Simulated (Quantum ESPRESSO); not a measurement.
# AlP (F-43m): zone-centre phonons

Which modes does AlP (F-43m) have at the zone centre?

Program: Quantum ESPRESSO 7.5. Level of theory: DFT LDA, scalar-relativistic, plane waves, PseudoDojo norm-conserving pseudopotentials. Results are calculated unless marked as measured.

The database entry behind the starting cell differs from later determinations by our own check (0.1 to 0.3 % short, probably kX units), so it need not match the best structure at ambient conditions.

## (1) Starting point

The structure is cubic, space group F-43m (No. 216). The conventional cell has a = 5.451 Å, b = 5.451 Å, c = 5.451 Å, α = 90.00°, β = 90.00°, γ = 90.00°. Nearest to Al lie 4 P at 2.36 Å. P has 4 Al at 2.36 Å nearest. Farther neighbours are not listed.

## (2) A first look

A cheap run with smearing and empty bands tells whether the crystal has a gap, which decides between fixed occupations and smearing later on.

Input file probe.in:

```
&CONTROL
  calculation = 'scf'
  prefix      = 'x'
  outdir      = './tmp'
  pseudo_dir  = './pseudo'
  tprnfor     = .true.
  tstress     = .true.
  verbosity   = 'high'
/
&SYSTEM
  ibrav       = 0
  nat         = 2
  ntyp        = 2
  ecutwfc     = 48.0
  occupations = 'smearing'
  smearing    = 'gaussian'
  degauss     = 0.01
/
&ELECTRONS
  conv_thr         = 1.0d-07
  mixing_beta      = 0.7
  electron_maxstep = 100
/
ATOMIC_SPECIES
 Al     26.9815  Al.upf
 P      30.9738  P.upf
CELL_PARAMETERS angstrom
     0.000000000    2.725500000    2.725500000
     2.725500000    0.000000000    2.725500000
     2.725500000    2.725500000    0.000000000
ATOMIC_POSITIONS crystal
 Al     0.000000000   0.000000000   0.000000000
 P      0.250000000   0.250000000   0.250000000
K_POINTS automatic
 6 6 6 0 0 0
```

On the command line:

```
OMP_NUM_THREADS=1 mpirun -n 4 pw.x -nk 4 -in probe.in > probe.out
```

Output:

```text
[banners, grids, parts of the stress and lines that vanish by symmetry left out]
Program PWSCF v.7.5
     Message from routine setup:
     using ibrav=0 with symmetry is DISCOURAGED, use correct ibrav instead
[...]
kinetic-energy cutoff     =      48.0000  Ry
     charge density cutoff     =     192.0000  Ry
     scf convergence threshold =      1.0E-07
[...]
Exchange-correlation= SLA  PW   NOGX NOGC
                           (   1   4   0   0   0   0   0)
[...]
24 Sym. Ops. (no inversion) found
[...]
(     0          1          0      )
                  (     0          0          1      )
[...]
( -0.0000000  1.0000000  0.0000000 )
                  ( -0.0000000  0.0000000  1.0000000 )
[...]
(     1          0         -1      )
                  (     0          0         -1      )
[...]
(  0.0000000  1.0000000 -0.0000000 )
[...]
(     1         -1          0      )
                  (     0         -1          0      )
[...]
(  0.0000000 -0.0000000  1.0000000 )
                  (  0.0000000 -1.0000000  0.0000000 )
[...]
number of k points=    16  Gaussian smearing, width (Ry)=  0.0100
[...]
End of self-consistent calculation
[...]
the Fermi energy is     5.7583 ev
!    total energy              =     -18.72366792 Ry
[...]
convergence has been achieved in   6 iterations
[...]
atom    1 type  1   force =     0.00000000    0.00000000    0.00000000
     atom    2 type  2   force =    -0.00000000    0.00000000   -0.00000000
[...]
Total force =     0.000000     Total SCF correction =     0.000000
[...]
total   stress  (Ry/bohr**3)                   (kbar)     P=      -11.40
[...]
XML data file, charge density, pseudopotentials, collected wavefunctions

   JOB DONE.
```

Wall time 5.9 s (4 MPI ranks of Intel Xeon at 2.50GHz (Skylake/Cascade Lake), shared host); 17 s of CPU time.

Read from the output:

```
volume per atom   : 20.25 Å³
pressure          : -1.140 GPa
gap on the k-mesh : 1.441 eV
```

A gap of 1.4 eV opens on this mesh, so the crystal is taken as an insulator; the start stands at -1.1 GPa.

## (3) Relaxing the cell and atoms

The relaxation runs at a cutoff a fifth above that of the response, since stress converges more slowly with the basis than frequencies do. Forces and stress are brought to rest with tight thresholds.

Input file relax.in:

```
&CONTROL
  calculation   = 'vc-relax'
  prefix        = 'x'
  outdir        = './tmp'
  pseudo_dir    = './pseudo'
  tprnfor       = .true.
  tstress       = .true.
  forc_conv_thr = 2.0d-05
  etot_conv_thr = 1.0d-07
  nstep         = 40
/
&SYSTEM
  ibrav       = 0
  nat         = 2
  ntyp        = 2
  ecutwfc     = 58
  occupations = 'fixed'
  nbnd        = 6
/
&ELECTRONS
  conv_thr         = 1.0d-11
  mixing_beta      = 0.7
  electron_maxstep = 100
/
&IONS
/
&CELL
  press_conv_thr = 0.2
/
ATOMIC_SPECIES
 Al     26.9815  Al.upf
 P      30.9738  P.upf
CELL_PARAMETERS angstrom
     0.000000000    2.725500000    2.725500000
     2.725500000    0.000000000    2.725500000
     2.725500000    2.725500000    0.000000000
ATOMIC_POSITIONS crystal
 Al     0.000000000   0.000000000   0.000000000
 P      0.250000000   0.250000000   0.250000000
K_POINTS automatic
 8 8 8 0 0 0
```

On the command line:

```
OMP_NUM_THREADS=1 mpirun -n 4 pw.x -nk 4 -in relax.in > relax.out
```

Output:

```text
[banners, grids, parts of the stress and lines that vanish by symmetry left out]
[banner, memory and clock lines left out]
Program PWSCF v.7.5

[...]
kinetic-energy cutoff     =      58.0000  Ry
     charge density cutoff     =     232.0000  Ry
     scf convergence threshold =      1.0E-11
[...]
energy convergence thresh.=      1.0E-07
     force convergence thresh. =      2.0E-05
     press convergence thresh. =      2.0E-01
     Exchange-correlation= SLA  PW   NOGX NOGC
                           (   1   4   0   0   0   0   0)
[...]
24 Sym. Ops. (no inversion) found
[...]
number of k points=    29
[...]
End of self-consistent calculation
[...]
highest occupied, lowest unoccupied level (ev):     4.8851    6.3301
!    total energy              =     -18.72431541 Ry
[...]
convergence has been achieved in  11 iterations
[...]
atom    1 type  1   force =    -0.00000000    0.00000000    0.00000000
     atom    2 type  2   force =     0.00000000    0.00000000    0.00000000
     Total force =     0.000000     Total SCF correction =     0.000000
[...]
total   stress  (Ry/bohr**3)                   (kbar)     P=      -11.75
[...]
number of bfgs steps    =   0
[...]
CELL_PARAMETERS (angstrom)
[...]
ATOMIC_POSITIONS (crystal)
Al               0.0000000000       -0.0000000000       -0.0000000000
P                0.2500000000        0.2500000000        0.2500000000
[...]
New effective cutoffs (rho, wfc):  231.60   58.23
[...]
End of self-consistent calculation
[...]
highest occupied, lowest unoccupied level (ev):     4.9425    6.3763
!    total energy              =     -18.72441743 Ry
[...]
convergence has been achieved in   5 iterations
[...]
atom    1 type  1   force =     0.00000000   -0.00000000   -0.00000000
     atom    2 type  2   force =    -0.00000000    0.00000000    0.00000000
     Total force =     0.000000     Total SCF correction =     0.000000
[...]
total   stress  (Ry/bohr**3)                   (kbar)     P=       -6.60
[...]
number of bfgs steps    =   1
[...]
CELL_PARAMETERS (angstrom)
[...]
ATOMIC_POSITIONS (crystal)
Al              -0.0000000000       -0.0000000000        0.0000000000
P                0.2500000000        0.2500000000        0.2500000000
[...]
New effective cutoffs (rho, wfc):  232.78   58.52
[...]
End of self-consistent calculation
[...]
highest occupied, lowest unoccupied level (ev):     5.0162    6.4355
!    total energy              =     -18.72446320 Ry
[...]
convergence has been achieved in   6 iterations
[...]
atom    1 type  1   force =    -0.00000000   -0.00000000   -0.00000000
     atom    2 type  2   force =     0.00000000    0.00000000    0.00000000
     Total force =     0.000000     Total SCF correction =     0.000000
[...]
total   stress  (Ry/bohr**3)                   (kbar)     P=        0.14
[...]
number of bfgs steps    =   2
[...]
CELL_PARAMETERS (angstrom)
[...]
ATOMIC_POSITIONS (crystal)
Al              -0.0000000000       -0.0000000000        0.0000000000
P                0.2500000000        0.2500000000        0.2500000000
[...]
New effective cutoffs (rho, wfc):  232.76   58.52
[...]
End of self-consistent calculation
[...]
highest occupied, lowest unoccupied level (ev):     5.0147    6.4343
!    total energy              =     -18.72446322 Ry
[...]
convergence has been achieved in   5 iterations
[...]
atom    1 type  1   force =    -0.00000000   -0.00000000   -0.00000000
     atom    2 type  2   force =    -0.00000000   -0.00000000    0.00000000
     Total force =     0.000000     Total SCF correction =     0.000000
[...]
total   stress  (Ry/bohr**3)                   (kbar)     P=       -0.00
[...]
bfgs converged in   4 scf cycles and   3 bfgs steps
[...]
End of BFGS Geometry Optimization
     Final enthalpy           =     -18.7244632225 Ry
     File ./tmp/x.bfgs deleted, as requested
[...]
CELL_PARAMETERS (angstrom)
[...]
ATOMIC_POSITIONS (crystal)
Al              -0.0000000000       -0.0000000000        0.0000000000
P                0.2500000000        0.2500000000        0.2500000000
[...]
Final scf calculation at the relaxed structure.
[...]
kinetic-energy cutoff     =      58.0000  Ry
     charge density cutoff     =     232.0000  Ry
     scf convergence threshold =      1.0E-13
[...]
press convergence thresh. =      2.0E-01
     Exchange-correlation= SLA  PW   NOGX NOGC
                           (   1   4   0   0   0   0   0)
[...]
24 Sym. Ops. (no inversion) found
[...]
number of k points=    29
[...]
c_bands:  1 eigenvalues not converged
[...]
End of self-consistent calculation
[...]
highest occupied, lowest unoccupied level (ev):     5.0147    6.4343
!    total energy              =     -18.72446274 Ry
[...]
convergence has been achieved in  12 iterations
[...]
atom    1 type  1   force =    -0.00000000   -0.00000000   -0.00000000
     atom    2 type  2   force =     0.00000000    0.00000000    0.00000000
     Total force =     0.000000     Total SCF correction =     0.000000
[...]
total   stress  (Ry/bohr**3)                   (kbar)     P=       -0.00
[...]
XML data file, charge density, pseudopotentials, collected wavefunctions
```

The job ended after 33 s (4 MPI ranks).

Relaxation path:

| step | energy less that of the first step (eV) | largest force (eV/Å) | pressure (GPa) | volume (Å³) |
| --- | --- | --- | --- | --- |
| 1 | 0.0000 | 0.0000 | -1.18 | 40.49 |
| 2 | -0.0014 | 0.0000 | -0.66 | 40.25 |
| 3 | -0.0020 | 0.0000 | 0.01 | 39.94 |
| 4 | -0.0020 | 0.0000 | 0.00 | 39.95 |
| 5 | -0.0020 | 0.0000 | 0.00 | 39.95 |

| conventional cell, symmetrised | before | after | change |
| --- | --- | --- | --- |
| a (Å) | 5.451 | 5.427 | -0.4 % |
| b (Å) | 5.451 | 5.427 | -0.4 % |
| c (Å) | 5.451 | 5.427 | -0.4 % |
| volume (Å³/atom) | 20.25 | 19.97 | -1.3 % |

Final coordinates:

```
Al P
1.0
     0.00000    2.71328    2.71328
     2.71328    0.00000    2.71328
     2.71328    2.71328    0.00000
Al P
1 1
Direct
  0.00000 0.00000 0.00000
  0.25000 0.25000 0.25000
```

The last row of the table of steps is pw.x's closing run on a basis chosen anew for the final cell, so its energy can jump.

This step gave:

```yaml
volume_per_atom: 19.97 Å³
pressure: 0 GPa
gap_on_the_k_mesh: 1.420 eV
```

The volume changes by -1.3 % from the cell with which this run began.

## (4) Ground state

Perturbation theory inherits every error of the wavefunctions, so the threshold is set near the limit of the arithmetic. With a gap, occupations are fixed, which also allows the response to an electric field.

Input file scf.in:

```
&CONTROL
  calculation = 'scf'
  prefix      = 'x'
  outdir      = './tmp'
  pseudo_dir  = './pseudo'
  tprnfor     = .true.
  tstress     = .true.
/
&SYSTEM
  ibrav       = 0
  nat         = 2
  ntyp        = 2
  ecutwfc     = 48.0
  occupations = 'fixed'
  nbnd        = 6
/
&ELECTRONS
  conv_thr         = 1.0d-12
  mixing_beta      = 0.7
  electron_maxstep = 100
/
ATOMIC_SPECIES
 Al     26.9815  Al.upf
 P      30.9738  P.upf
CELL_PARAMETERS angstrom
     0.000000000    2.713277529    2.713277529
     2.713277529    0.000000000    2.713277529
     2.713277529    2.713277529    0.000000000
ATOMIC_POSITIONS crystal
 Al     0.000000000   0.000000000   0.000000000
 P      0.250000000   0.250000000   0.250000000
K_POINTS automatic
 8 8 8 0 0 0
```

On the command line:

```
OMP_NUM_THREADS=1 mpirun -n 4 pw.x -nk 4 -in scf.in > scf.out
```

Output:

```text
[banners, grids, parts of the stress and lines that vanish by symmetry left out]
[banner, memory and clock lines left out]
Program PWSCF v.7.5

[...]
kinetic-energy cutoff     =      48.0000  Ry
     charge density cutoff     =     192.0000  Ry
     scf convergence threshold =      1.0E-12
[...]
Exchange-correlation= SLA  PW   NOGX NOGC
                           (   1   4   0   0   0   0   0)
[...]
24 Sym. Ops. (no inversion) found
[...]
number of k points=    29
[...]
End of self-consistent calculation
[...]
highest occupied, lowest unoccupied level (ev):     5.0148    6.4344
!    total energy              =     -18.72444046 Ry
[...]
convergence has been achieved in  12 iterations
[...]
atom    1 type  1   force =     0.00000000    0.00000000   -0.00000000
     atom    2 type  2   force =     0.00000000    0.00000000    0.00000000
     Total force =     0.000000     Total SCF correction =     0.000000
[...]
total   stress  (Ry/bohr**3)                   (kbar)     P=       -0.02
[...]
XML data file, charge density, pseudopotentials, collected wavefunctions
```

The job ended after 17 s (4 MPI ranks).

Read from the output:

| Item | Value |
| --- | --- |
| pressure | -0.002 GPa |

The cell stands at -0.002 GPa, close enough for phonons.

(Continued in part 2 of 2.)

[Host names and launcher messages were left out of these logs when they were recorded.]

[Logs are printed without paths, hosts, clocks, repeated set-up lines and the standing remarks that a program may print on its own settings, such as how far it seeks lower states.]

[Hosts, paths, dates, database ids (printed as entryN), source tags and the programs' standing remarks are cut or masked in the printed files.]
